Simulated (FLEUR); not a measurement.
Consider DyClO, space group P4/nmm.

```xyz
6
Lattice="3.9102 0.0000 0.0000 0.0000 3.9102 0.0000 0.0000 0.0000 6.7236" Properties=species:S:1:pos:R:3 pbc="T T T"
Dy    0.0000    1.9551    1.1219
Dy    1.9551    0.0000    5.6017
Cl    0.0000    1.9551    4.2209
Cl    1.9551    0.0000    2.5028
O     0.0000    0.0000    0.0000
O     1.9551    1.9551    0.0000
```

Level of theory: PBE with U = 6 eV on Dy f; all-electron FLAPW, Dirac cores, scalar-relativistic bands with spin-orbit coupling, in FLEUR MaX-R8.1. Run with kmax 4 1/bohr, gmax 12 1/bohr, muffin tin radii Dy: 2.65, Cl: 2.8, O: 1.5 bohr, lmax Dy: [10, 8], Cl: [10, 8], O: [6, 4], hist occupations, smearing width 0.1 eV, mixer Anderson, mixing 0.05, max iterations 120, stop 0.0001 me/bohr³, collinear spin, spin orbit on, 6×6×4 k-mesh, double counting FLL, axis [001], axis cartesian (0, 0, 1), seeded occupations f states of whole m, Hund's three rules, starting moments 5 -5 0 0 0 0 μB. Known weakness: open f shell state may not be lowest. The f shell was seeded by Hund's rules, so the run need not end in the lowest state; crystal-field states that mix several m can carry less. Only 2 starts were tried; other patterns of signs, canted and longer-period orders were not. Open f shells have many stationary orbital fillings, so the state need not be the lowest, and spin-only moments miss the orbital part.

Question: Predict the orbital moment in the sphere, along the spin axis.

Opposed moments of equal size cancel, so the cell has no net moment. Symmetry leaves 3 kinds of site among the 6 atoms, and equivalent atoms carry values of equal size. Of the orbital moment in the sphere, along the spin axis by atom, the largest in size is 4.91 μB, on Dy1.

Orbital moment in the sphere, along the spin axis by atom:

```tsv
atom	orbital moment in the sphere, along the spin axis (μB)
Dy1	4.91
Dy2	-4.91
Cl3	0.00
Cl4	0.00
O5	0.00
O6	0.00
```

Measured cost of this study's runs, whether or not they are used above (FLEUR, SCF, DyClO, 6 atoms, k-mesh 6×6×4), all on 4 MPI ranks of Arm Neoverse V2, shared host:

| level | runs | wall time |
| --- | --- | --- |
| PBE+U, LAPW, spin-polarised | 2 | 97 s to 3.8 min each |
| PBE+U, LAPW, spin-orbit | 1 | 25 min |

[Logs and program files are shortened in this print: banners, set-up blocks, solver, clock and traceback lines can be left out without a mark of their own.]

[Logs are printed without paths, hosts, clocks, repeated set-up lines and the standing remarks that a program may print on its own settings, such as how far it seeks lower states.]

[Hosts, paths, dates, database ids (printed as entryN), source tags and the programs' standing remarks are cut or masked in the printed files.]

[Where a cell is said to come from a database of computed structures, the database is the Materials Project.]
